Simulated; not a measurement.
Records of electronic-structure calculations.

### MgTe (F-43m): phonons and vibrational spectra

The structure is cubic, space group F-43m (No. 216). The conventional cell has a = 6.412 Å, b = 6.412 Å, c = 6.412 Å, α = 90.00°, β = 90.00°, γ = 90.00°. Mg has 4 Te at 2.78 Å nearest. Nearest to Te lie 4 Mg at 2.78 Å. Farther neighbours and most contacts between anions are not listed.

```xyz
2
Lattice="0.0000 3.2058 3.2058 3.2058 0.0000 3.2058 3.2058 3.2058 0.0000" Properties=species:S:1:pos:R:3 pbc="T T T"
Mg    0.0000    0.0000    0.0000
Te    4.8088    4.8088    4.8088
```

```yaml
method: DFT PBE+D3(BJ), scalar-relativistic, plane waves, PAW; PAW set soft_1
program: unnamed code
settings_of_one_run: cutoff 420 eV, 8×8×8 k-mesh, 4×4×4 q-mesh, fixed occupations, PAW set soft 1
cost: 4 runs, 2.9 min in all on 4 threads of Arm Neoverse V2, shared host (the runs of this entry)
notes: The program’s warnings: phonon interpolation lacks quadrupole term. The program warns that the interpolation holds no quadrupole term, so branches close to Γ can be off in this crystal. Spin-orbit coupling is left out, which can matter for the heavy elements here. In the phonons the program treats the change of the C6 weights of the dispersion term with coordination only in part. With the macroscopic field of the longitudinal modes the top of the zone-centre spectrum lies at 290 cm⁻¹, against 245 cm⁻¹ without it. Averaged over orientations, the strongest Raman line at 532 nm and 300 K is at 245 cm⁻¹, among the modes without the field; their longitudinal partners can be Raman active too. These are harmonic frequencies at zero temperature: anharmonic shifts, linewidths and thermal expansion are left out.
space_group_after_relaxation_within_0p01_a: F-43m
volume_per_atom: 32.9 Å³
gap_on_the_k_mesh: 2.53 eV
highest_optical_mode_at_the_zone_centre_no_lo_to_term: 245 cm⁻¹
top_of_the_zone_centre_spectrum_with_the_field: 290 cm⁻¹
lowest_optical_zone_centre_mode: 245 cm⁻¹
mean_high_frequency_dielectric_constant: 5.52
mean_static_dielectric_constant: 7.71
largest_born_charge_third_of_the_trace: 1.90 e
lowest_mode_on_the_q_mesh_acoustic_modes_at_gamma_apart: 28.5 cm⁻¹
highest_frequency_on_the_path_or_at_a_solved_wavevector: 290 cm⁻¹
zero_point_energy_per_atom: 29.7 meV
heat_capacity_at_300_k: 23.4 J/(mol atoms K)
vibrational_entropy_at_300_k: 38.7 J/(mol atoms K)
debye_temperature_second_moment: 345 K
imaginary_modes_on_the_4x4x4_q_mesh: none
```

The structure is a minimum as far as tested: no mode is imaginary at the 8 irreducible wavevectors of the 4×4×4 mesh, and the softest away from the acoustic zeros lies at 28 cm⁻¹. Without the field, the optical modes at Γ form one degenerate level at 245 cm⁻¹.

[Logs are printed without paths, hosts, clocks, repeated set-up lines and the standing remarks that a program may print on its own settings, such as how far it seeks lower states.]

[Hosts, paths, dates, database ids (printed as entryN), source tags and the programs' standing remarks are cut or masked in the printed files.]
